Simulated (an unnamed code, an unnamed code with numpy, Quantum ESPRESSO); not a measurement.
# LiF: band edges in two programs, part 4 of 4

Wanted: the same band-edge quantities of LiF from two programs at one cell.

Quantum ESPRESSO 7.5 and the unnamed code; DFT LDA, scalar-relativistic, plane waves, PseudoDojo stringent norm-conserving pseudopotentials (the session's first sound run).

So far. Step 6 (Deformation potentials, Quantum ESPRESSO): One per cent more volume, by uniform scaling, moves the gap of 7.87 eV by -56 meV. Step 7 (Zone-centre phonons and dielectric response, Quantum …): The three lowest modes stand at up to 9 cm⁻¹ in size, where pure translations would give zero.

### 8. Modes, infrared intensities and the static constant, Quantum ESPRESSO

The dynamical matrix is diagonalised with the sum rule, and the modes' dipoles give the ionic part of the static constant.

Input file dynmat.in:

```
&INPUT
  fildyn = 'g.dyn'
  asr    = 'simple'
  fileig = 'dynmat.eig'
  lperm  = .true.
/
```

Run with:

```bash
$ dynmat.x -in dynmat.in > dynmat.out
```

Numbers of over 12 decimals in the logs are rounded to 6 here.

The program printed:

```text
[banner, memory and clock lines left out]
Program DYNMAT v.7.5

     Reading Dynamical Matrix from file g.dyn
     ...Force constants read
     ...epsilon and Z* read
     A direction for q was not specified:TO-LO splitting will be absent

     Polarizability (A^3 units)
     multiply by 0.762318 for Clausius-Mossotti correction
         2.733163   -0.000000    0.000000
        -0.000000    2.733163    0.000000
         0.000000    0.000000    2.781809

     IR activities are in (D/A)^2/amu units

# mode   [cm-1]    [THz]      IR
    1      0.00    0.0000    0.0000
    2      0.00    0.0000    0.0000
    3      0.00    0.0000    0.0000
    4    152.89    4.5834    0.0000
    5    152.89    4.5834    0.0000
    6    361.42   10.8351    0.0000
    7    431.56   12.9379    8.9171
    8    499.19   14.9654    0.0000
    9    499.19   14.9654    0.0000
   10    499.28   14.9679    8.5241
   11    499.28   14.9679    8.5241
   12    555.51   16.6536    0.0000

Electronic dielectric permittivity tensor (relative, adimensional)
         1.929848   -0.000000    0.000000
        -0.000000    1.929848    0.000000
         0.000000    0.000000    1.946398

 ... with zone-center polar mode contributions
         3.904355   -0.000000    0.000000
        -0.000000    3.904355   -0.000000
         0.000000   -0.000000    4.710970

37 [cm-1]
 ( -0.000000   0.000000     0.000000   0.000000     0.664180   0.000000   )
 (  0.000000   0.000000    -0.000000   0.000000     0.664180   0.000000   )
 (  0.000000   0.000000    -0.000000   0.000000    -0.242621   0.000000   )
 ( -0.000000   0.000000     0.000000   0.000000    -0.242621   0.000000   )
     freq (    8) =      14.965364 [THz] =     499.190823 [cm-1]
 (  0.064189   0.000000     0.666905   0.000000    -0.000000   0.000000   )
 ( -0.064189   0.000000    -0.666905   0.000000     0.000000   0.000000   )
 (  0.021661   0.000000     0.225052   0.000000     0.000000   0.000000   )
 ( -0.021661   0.000000    -0.225052   0.000000     0.000000   0.000000   )
     freq (    9) =      14.965364 [THz] =     499.190823 [cm-1]
 (  0.666905   0.000000    -0.064189   0.000000    -0.000000   0.000000   )
 ( -0.666905   0.000000     0.064189   0.000000     0.000000   0.000000   )
 (  0.225052   0.000000    -0.021661   0.000000    -0.000000   0.000000   )
 ( -0.225052   0.000000     0.021661   0.000000     0.000000   0.000000   )
     freq (   10) =      14.967916 [THz] =     499.275920 [cm-1]
 (  0.166137   0.000000     0.643066   0.000000    -0.000000   0.000000   )
 (  0.166137   0.000000     0.643066   0.000000     0.000000   0.000000   )
 ( -0.060689   0.000000    -0.234908   0.000000     0.000000   0.000000   )
 ( -0.060689   0.000000    -0.234908   0.000000     0.000000   0.000000   )
     freq (   11) =      14.967916 [THz] =     499.275920 [cm-1]
 (  0.643066   0.000000    -0.166137   0.000000    -0.000000   0.000000   )
 (  0.643066   0.000000    -0.166137   0.000000     0.000000   0.000000   )
 ( -0.234908   0.000000     0.060689   0.000000    -0.000000   0.000000   )
 ( -0.234908   0.000000     0.060689   0.000000     0.000000   0.000000   )
     freq (   12) =      16.653645 [THz] =     555.505803 [cm-1]
 (  0.000000   0.000000     0.000000   0.000000     0.706947   0.000000   )
 (  0.000000   0.000000     0.000000   0.000000    -0.706947   0.000000   )
 (  0.000000   0.000000     0.000000   0.000000     0.015011   0.000000   )
 ( -0.000000   0.000000    -0.000000   0.000000    -0.015011   0.000000   )
 **************************************************************************
```

Unit eigenvectors of the mass-weighted matrix after the sum rule; no LO-TO term. Modes at Γ, with each element's share of the kinetic energy:

| mode | frequency (cm⁻¹) | symmetry | Li % | F % |
| --- | --- | --- | --- | --- |
| 1 | 0.0 | E_1 I+R | 27 | 73 |
| 2 | 0.0 | E_1 I+R | 27 | 73 |
| 3 | 0.0 | A_1 I+R | 27 | 73 |
| 4 | 152.9 | E_2 R | 24 | 76 |
| 5 | 152.9 | E_2 R | 24 | 76 |
| 6 | 361.4 | B_1 | 0 | 100 |
| 7 | 431.6 | A_1 I+R | 73 | 27 |
| 8 | 499.2 | E_2 R | 76 | 24 |
| 9 | 499.2 | E_2 R | 76 | 24 |
| 10 | 499.3 | E_1 I+R | 73 | 27 |
| 11 | 499.3 | E_1 I+R | 73 | 27 |
| 12 | 555.5 | B_1 | 100 | 0 |

Each mode apart, no LO-TO term. Infrared lines, with heights relative to the strongest:

| position (cm⁻¹) | lines merged | label | IR intensity, relative |
| --- | --- | --- | --- |
| 153 | 2 | E_2 R | 0.0 |
| 361 | 1 | B_1 | 0.0 |
| 432 | 1 | A_1 I+R | 52 |
| 499 | 2 | E_2 R | 0.0 |
| 499 | 2 | E_1 I+R | 100 |
| 556 | 1 | B_1 | 0.0 |

ε₀ (ions relaxed, fixed cell):

```
3.90 0.00 0.00
0.00 3.90 0.00
0.00 0.00 4.71
```

The highest mode in this list at Γ, 555.5 cm⁻¹, is mostly motion of Li (100 % of the kinetic energy). The infrared spectrum is led by the line at 499 cm⁻¹ (E_1 I+R), followed by 432 (A_1 I+R).

### 9. Bands over the whole zone, the unnamed code

This step: DFT LDA, scalar-relativistic, plane waves, PAW (unnamed code).

Input file input.yaml:

```yaml
crystal:
  lattice:
    - [3.0289266392, -3.0e-10, 0.0]
    - [-1.5144633194, 2.6231274159, 0.0]
    - [0.0, 0.0, 4.648956486]
  atoms:
    - { symbol: Li, position: [0.3333333333, 0.6666666667, 0.384222858] }
    - { symbol: Li, position: [0.6666666667, 0.3333333333, 0.884222858] }
    - { symbol: F, position: [0.3333333333, 0.6666666667, 0.990775142] }
    - { symbol: F, position: [0.6666666667, 0.3333333333, 0.490775142] }
kpoints:
  mp_grid: { grid: [9, 9, 4] }
  band_path:
    path:
      - [[0.0, 0.0, 0.0], [0.5, 0.0, 0.0], [0.33333333, 0.33333333, 0.0], [0.0, 0.0, 0.0], [0.0, 0.0, 0.5], [0.5, 0.0, 0.5], [0.33333333, 0.33333333, 0.5], [0.0, 0.0, 0.5]]
      - [[0.5, 0.0, 0.5], [0.5, 0.0, 0.0]]
      - [[0.33333333, 0.33333333, 0.5], [0.33333333, 0.33333333, 0.0]]
    npoints: 8
hamiltonian:
  xc: lda
scf:
  occupations: { method: gaussian, width: 0.01 }
  n_extra_bands: 10
output:
  eigenvalues: true
  boltztrap: { nscf_kmesh: [24, 24, 12] }
checkpoint:
  read: start.run
  write: ck
  compress: false
  write_wavefunctions: false
  write_every: 100000
```

Run with:

```bash
$ dft run input.yaml --threads 4 --pin off --max-ram 9216MiB --backend cpu --events-out ev --progress --plain --runs-dir out
```

The program printed:

```text
scf.n_extra_bands = 10 over 10 filled bands (N_el = 20.0): the run solves 20 bands
Engine: dft, aarch64-unknown-linux-gnu
Pseudopotentials: kind: paw
Pseudopotential: Li, paw, valence charge 3, recommended cutoff 420 eV (normal), Li.paw
Pseudopotential: F, paw, valence charge 7, recommended cutoff 420 eV (normal), F.paw
Functional definition: SPW92
  exchange = slater_x
  correlation = pw_c
Crystal: 4 atoms, lattice volume = 36.937 Å³
[...]
--- Band table (eV; the first three rows and the last of 36) ---
  k-point 0: bands = [... 6 lower, -1.3298, -0.9356, -0.9356, -0.6920, 7.1545, 11.5764, 15.0391, 17.7331, ... 6 higher]
  k-point 1: bands = [... 6 lower, -1.2726, -1.1003, -0.9939, -0.9939, 7.6460, 10.5648, 15.8937, 17.7569, ... 6 higher]
  k-point 2: bands = [... 6 lower, -1.1335, -1.1335, -1.1335, -1.1335, 8.9250, 8.9250, 17.2605, 17.2605, ... 6 higher]
  k-point 35: bands = [... 6 lower, -2.2307, -2.2307, -1.1123, -1.1123, 11.7589, 11.7589, 12.8087, 12.8087, ... 6 higher]
[key lines of the parts left out:]
SCF converged after 2 iterations
Free energy (F): -1997.209096 eV
Fermi energy:    3.231251 eV
```

Wall time 5.5 s (4 threads); peak memory 0.38 GiB; 21 s of CPU time.

This step gave:

```yaml
free_energy: -1997.2091 eV
energy_per_atom: -499.3023 eV
gap_on_the_ground_state_mesh: 7.846 eV
direct_gap_on_the_ground_state_mesh: 7.846 eV
```

The electronic bands at the labelled points (eV, zero at the Fermi level of the run; v1 is the highest filled band, c1 the lowest empty one):

| point | v4 | v3 | v2 | v1 | c1 | c2 |
| --- | --- | --- | --- | --- | --- | --- |
| Γ | -4.56 | -4.17 | -4.17 | -3.92 | 3.92 | 8.35 |
| halfway | -4.89 | -4.79 | -4.28 | -4.14 | 5.24 | 8.90 |
| M | -5.17 | -5.16 | -4.57 | -4.41 | 7.22 | 8.34 |
| halfway | -5.29 | -4.83 | -4.76 | -4.50 | 7.58 | 8.78 |
| K | -5.29 | -5.10 | -4.64 | -4.64 | 8.05 | 9.37 |
| halfway | -4.98 | -4.66 | -4.45 | -4.20 | 5.63 | 8.97 |
| Γ | -4.56 | -4.17 | -4.17 | -3.92 | 3.92 | 8.35 |
| halfway | -4.50 | -4.33 | -4.22 | -4.22 | 4.42 | 7.33 |
| A | -4.37 | -4.37 | -4.37 | -4.37 | 5.69 | 5.69 |
| halfway | -4.59 | -4.59 | -4.58 | -4.58 | 6.34 | 6.34 |
| L | -4.81 | -4.81 | -4.57 | -4.57 | 7.16 | 7.16 |
| halfway | -5.16 | -5.16 | -4.41 | -4.41 | 7.67 | 7.67 |
| H | -5.46 | -5.46 | -4.34 | -4.34 | 8.53 | 8.53 |
| halfway | -4.84 | -4.84 | -4.45 | -4.45 | 6.58 | 6.58 |
| A | -4.37 | -4.37 | -4.37 | -4.37 | 5.69 | 5.69 |
| jump to L | -4.81 | -4.81 | -4.57 | -4.57 | 7.16 | 7.16 |
| halfway | -5.07 | -4.94 | -4.53 | -4.47 | 7.17 | 7.68 |
| M | -5.17 | -5.16 | -4.57 | -4.41 | 7.22 | 8.34 |
| jump to H | -5.46 | -5.46 | -4.34 | -4.34 | 8.53 | 8.53 |
| halfway | -5.39 | -5.31 | -4.48 | -4.48 | 8.17 | 9.04 |
| K | -5.29 | -5.10 | -4.64 | -4.64 | 8.05 | 9.37 |

The electronic bands as a text plot (rows in eV, shown from -6.0 to 5.7 only):

```
    5.5 |   +            +        +
    5.0 |                 ++     +
    4.5 | ++                +   +
    4.0 |+                   +++
    3.5 |
    3.0 |
    2.5 |
    2.0 |
    1.6 |
    1.1 |
    0.6 |
    0.1 |
   -0.4 |
   -0.9 |
   -1.4 |
   -1.8 |
   -2.3 |
   -2.8 |
   -3.3 |
   -3.8 |**                 ****
   -4.3 |**********    ***************     ********************
   -4.8 |*****  **************** *   *******       **   *****  **
   -5.2 |   ************* **      ****      ******* ****  *******
   -5.7 |             ****            **************    ***  *
         Γ      M    K        Γ   A       L    H       A|L M|H  K
```

On this path the gap is direct, 7.85 eV, with the valence top at Γ and the conduction bottom at Γ.

### 10. Effective masses, the unnamed code

input.yaml, the sections that differ from step 9:

```yaml
kpoints:
  mp_grid: { grid: [9, 9, 4] }
output:
  eigenvalues: true
  eigenstates:
    kpoints:
      - [0.0, 0.0, 0.0]
      - [0.003856549, -0.001928275, 0.0]
      - [0.0, 0.00333987, 0.0]
      - [0.0, 0.0, 0.005919235]
      - [0.002726992, 0.000998148, 0.0]
      - [0.002726992, -0.00372514, 0.0]
      - [0.002726992, -0.001363496, 0.004185531]
      - [0.002726992, -0.001363496, -0.004185531]
      [... 98 more points cut here ...]
# crystal, hamiltonian, scf, checkpoint: as in step 9
```

The program printed:

```text
[...]
Crystal: 4 atoms, lattice volume = 36.937 Å³
Basis set: ecut = 420 eV, 711 PW (Γ)
Bands: 20, of which v1, the nominal top of the filled ones, is band 10 counted from 1 (9 counted from 0)
Symmetry: 12 space group operations
[...]
k-points: 36 of 324 (time reversal used)
[...]
--- Band table (eV; the first three rows and the last of 36) ---
  k-point 0: bands = [... 6 lower, -1.3298, -0.9356, -0.9356, -0.6920, 7.1545, 11.5764, 15.0391, 17.7331, ... 6 higher]
  k-point 1: bands = [... 6 lower, -1.2726, -1.1003, -0.9939, -0.9939, 7.6460, 10.5648, 15.8937, 17.7569, ... 6 higher]
  k-point 2: bands = [... 6 lower, -1.1335, -1.1335, -1.1335, -1.1335, 8.9250, 8.9250, 17.2605, 17.2605, ... 6 higher]
  k-point 35: bands = [... 6 lower, -2.2307, -2.2307, -1.1123, -1.1123, 11.7589, 11.7589, 12.8087, 12.8087, ... 6 higher]
[key lines of the parts left out:]
SCF converged after 2 iterations
Free energy (F): -1997.209096 eV
Fermi energy:    3.231251 eV
```

Elapsed: 1.9 s, on 4 threads; peak memory 0.3 GiB.

Numbers from this step:

| Property | Result |
| --- | --- |
| gap | 7.846 eV |
| least direct gap at the extrema | 7.846 eV |

Principal masses from central differences at 0.008 and 0.03 1/Å; none where several bands meet, where no mass tensor could be fitted or where the gap at the point is too small for a parabola. Band extrema:

| band | point | k1 | k2 | k3 | valleys in the zone | degeneracy | E - E_VBM (eV) | direct gap there (eV) | m1 (m_e) | m2 (m_e) | m3 (m_e) | DOS mass of one valley (m_e) | conductivity mass (m_e) | non-parabolicity (1/eV) |
| --- | --- | --- | --- | --- | --- | --- | --- | --- | --- | --- | --- | --- | --- | --- |
| conduction | Γ | 0 | 0 | 0 | 1 | 1 | 7.846 | 7.846 | 0.848 | 0.883 | 0.883 | 0.871 | 0.871 | - |
| valence | Γ | 0 | 0 | 0 | 1 | 1 | 0 | 7.846 | 0.993 | 6.22 | 6.29 | 3.39 | 2.26 | - |

Cartesian directions of the cell. Directional masses, by row:

| band | point | branch from the edge | offset from the edge (eV) | m along 100 (m_e) | m along 010 (m_e) | m along 001 (m_e) | m along 110 (m_e) | m along 101 (m_e) | m along 011 (m_e) | m along 111 (m_e) |
| --- | --- | --- | --- | --- | --- | --- | --- | --- | --- | --- |
| conduction | Γ | 1 | 0 | 0.883 | 0.882 | 0.848 | 0.883 | 0.865 | 0.865 | 0.871 |
| valence | Γ | 1 | 0 | 6.16 | 6.27 | 0.991 | 6.22 | 1.72 | 1.72 | 2.27 |

The refined gap is 7.846 eV, within a few meV of the value on the ground-state mesh.

### 11. Transport from the interpolated bands, the unnamed code

This step: DFT LDA, scalar-relativistic, plane waves, PAW (unnamed code with numpy post-processing).

This step gave:

| Property | Result |
| --- | --- |
| hole density-of-states mass at 300 K | 3.76 m_e, all valleys |
| electron density-of-states mass at 300 K | 0.885 m_e, all valleys; rough where light |
| gap used | 7.846 eV |

Mean of the diagonal. The Seebeck coefficient by n-type doping:

| n-type doping (cm^-3) | 300 K (μV/K) | 600 K (μV/K) | 900 K (μV/K) |
| --- | --- | --- | --- |
| 1.0e17 | -675 | -764 | -818 |
| 1.0e18 | -477 | -566 | -619 |
| 3.0e18 | -383 | -472 | -525 |
| 1.0e19 | -282 | -369 | -422 |
| 3.0e19 | -194 | -277 | -328 |
| 1.0e20 | -111 | -182 | -230 |
| 3.0e20 | -57.6 | -108 | -148 |
| 1.0e21 | -28 | -55 | -80 |

Mean of the diagonal. The Seebeck coefficient by p-type doping:

| p-type doping (cm^-3) | 300 K (μV/K) | 600 K (μV/K) | 900 K (μV/K) |
| --- | --- | --- | --- |
| 1.0e17 | 863 | 980 | 1073 |
| 1.0e18 | 664 | 781 | 874 |
| 3.0e18 | 570 | 687 | 780 |
| 1.0e19 | 466 | 583 | 676 |
| 3.0e19 | 373 | 489 | 582 |
| 1.0e20 | 272 | 387 | 479 |
| 3.0e20 | 188 | 297 | 387 |
| 1.0e21 | 111 | 209 | 292 |

Settings: bands on 24×24×12 points, 2650 star functions (5 a point), sums on 132×132×72; no shift of the gap.

The thermal density-of-states mass of electrons, 0.89 mₑ, agrees with 0.87 mₑ from the curvature and the valley count.

### 12. Deformation potentials, the unnamed code

Numbers from this step:

```yaml
modulus_for_uniform_scaling_voigt: 65.8 GPa
conduction_volume_potential: -3.299 eV, from the deepest semicore band
valence_volume_potential: 2.26 eV, from the deepest semicore band
longitudinal_constants: 95.6, 95.6, 66.5 GPa, along x, y and z of the run's Cartesian frame, ions relaxed
effective_acoustic_potentials: 3.43, 2.73 eV, electrons and holes, as the scattering model takes them: the volume part, with a shear part where a uniaxial potential or b and d were obtained; below cubic symmetry the r.m.s. over the strain directions that were run, each counted once
bulk_modulus: 62.5 GPa
volume_deformation_potential_of_the_gap: -5.56 eV, dE_gap/dlnV
pressure_coefficient_of_the_gap: 69 meV/GPa
```

Central differences at +-0.005; hydro per unit volume strain; mean over a degenerate set; potential at the nuclei: smooth potential under a Gaussian of 0.2 Å, mean over atoms; neither reference gives absolute potentials. Deformation, by row:

| strain | band | point | kx (Å⁻¹) | ky (Å⁻¹) | kz (Å⁻¹) | dE/d(strain), from the electrostatic potential at the nuclei (eV) | the same from the deepest semicore band (eV) | lowest branch less the mean (eV) | highest branch less the mean (eV) |
| --- | --- | --- | --- | --- | --- | --- | --- | --- | --- |
| hydro | conduction | Γ | 0 | 0 | 0 | -4.499 | -3.299 | - | - |
| hydro | valence | Γ | 0 | 0 | 0 | 1.06 | 2.26 | - | - |
| xx | conduction | Γ | 0 | 0 | 0 | -4.407 | -3.076 | - | - |
| xx | valence | Γ | 0 | 0 | 0 | 2.446 | 3.778 | - | - |
| zz | conduction | Γ | 0 | 0 | 0 | -4.68 | -3.753 | - | - |
| zz | valence | Γ | 0 | 0 | 0 | -1.745 | -0.818 | - | - |

One per cent more volume, by uniform scaling, moves the gap of 7.85 eV by -56 meV.

### 13. Zone-centre phonons and dielectric response, the unnamed code

The force constants come from the linear response of the density to a displacement.

This step: DFT LDA, scalar-relativistic, plane waves, PAW (unnamed code).

input.yaml, the sections that differ from step 10:

```yaml
scf:
  occupations: { method: fixed }
output:
  eigenvalues: true
phonons:
  method: dfpt
  dielectric: true
  rigid_motions: translations
# crystal, kpoints, hamiltonian: as in step 10
# checkpoint: removed
```

The program printed:

```text
[...]
Crystal: 4 atoms, lattice volume = 36.937 Å³
Basis set: ecut = 420 eV, 711 PW (Γ), exchange–correlation on 48×48×64 points (8 copies of the dense FFT grid, shifted against one another)
Bands: 14, of which v1, the nominal top of the filled ones, is band 10 counted from 1 (9 counted from 0)
Symmetry: 12 space group operations
k-points: 95 of 324 (irreducible under 2 space group operations, time reversal used)
[...]
optical modes at Γ + LO–TO along q̂ = [1.0000, 0.0000, 0.0000]:
      ω (cm⁻¹)  modes    IR ((D/Å)²/amu)
[...]
optical modes at Γ + LO–TO along q̂ = [0.0000, 1.0000, 0.0000]:
      ω (cm⁻¹)  modes    IR ((D/Å)²/amu)
[...]
optical modes at Γ + LO–TO along q̂ = [0.0000, 0.0000, 1.0000]:
      ω (cm⁻¹)  modes    IR ((D/Å)²/amu)
[...]
500.32      2            17.0066
        500.39      2             0.0000
        555.80      1             0.0000
        671.08      1             8.9022
[key lines of the parts left out:]
SCF converged after 7 iterations
Free energy (F): -1997.209097 eV
Fermi energy:    -0.691950 eV
```

Run time: 9.4 s. Hardware: 4 threads; peak memory 0.47 GiB; 35 s of CPU time.

Numbers from this step:

```
VBM k       : 0, 0, 0
CBM k       : 0, 0, 0
point group : 6mm
```

ε∞:

```
1.94 0.00 0.00
0.00 1.94 0.00
0.00 0.00 1.95
```

ε₀ (ions relaxed, fixed cell):

```
3.90 0.00 0.00
0.00 3.90 0.00
0.00 0.00 4.70
```

Born charge (rows field, columns displacement) (e), principal values of the symmetric part by kind of site:

| atom | atoms with these values | low | middle | high | mean |
| --- | --- | --- | --- | --- | --- |
| Li1 | 2 | 0.9679 | 0.9679 | 0.9903 | 0.9754 |
| F3 | 2 | -0.9903 | -0.9679 | -0.9679 | -0.9754 |

In full for Li1:

```
0.9679 0.0000 0.0000
0.0000 0.9679 0.0000
0.0000 0.0000 0.9903
```

The ions raise the dielectric constant from 1.94 to 4.17, as means over the axes. At Γ itself the modes leave out the LO-TO term; with it the longitudinal polar modes lie above their transverse partners.

### 14. Results

```json
{
  "gap": "7.87 (Quantum ESPRESSO), 7.85 (unnamed code) eV",
  "electron conductivity mass": "0.875 (Quantum ESPRESSO), 0.871 (unnamed code) mₑ",
  "Seebeck, n-type 1e19 cm⁻³, 300 K": "-282 (Quantum ESPRESSO), -282 (unnamed code) µV/K",
  "Seebeck, p-type 1e19 cm⁻³, 300 K": "467 (Quantum ESPRESSO), 466 (unnamed code) µV/K",
  "volume deformation potential of the gap": "-5.60 (Quantum ESPRESSO), -5.56 (unnamed code) eV",
  "pressure coefficient of the gap": "71.1 (Quantum ESPRESSO), 69 (unnamed code) meV/GPa",
  "bulk modulus": "62.6 (Quantum ESPRESSO), 62.5 (unnamed code) GPa",
  "ε∞": "1.94 (Quantum ESPRESSO), 1.94 (unnamed code)",
  "static dielectric constant": "4.17 (Quantum ESPRESSO), 4.17 (unnamed code)"
}
```

In words: The gaps differ by 27 meV. Among the quantities of the table that exceed 0.2 in their units, and the masses, the largest relative difference is in the pressure coefficient of the gap (3.0 %), and the median over these 9 is 0.2 %. The programs use different potentials, which explains part of the differences. Potentials of a single edge depend on each program's reference level, so only differences of edges are ranked here. The runs shown took, of CPU time, 63 s in the unnamed code, on shared hosts. The structure was relaxed in Quantum ESPRESSO beforehand. The strained runs behind the potentials are not shown. Semilocal functionals usually give gaps that are too small, and light masses that are too light along with them. Heavy hole masses rest on level differences of a few meV, which the changing plane-wave count disturbs at this cutoff; they can be off by a quarter. Below cubic symmetry pressure strains the axes unequally, so the pressure coefficient is built from the potentials along the axes and differs from −a/B.

[Launcher and loader lines and one remark on files are left out of these logs.]

[Logs are printed without paths, hosts, clocks, repeated set-up lines and the standing remarks that a program may print on its own settings, such as how far it seeks lower states.]

[Hosts, paths, dates, database ids (printed as entryN), source tags and the programs' standing remarks are cut or masked in the printed files.]
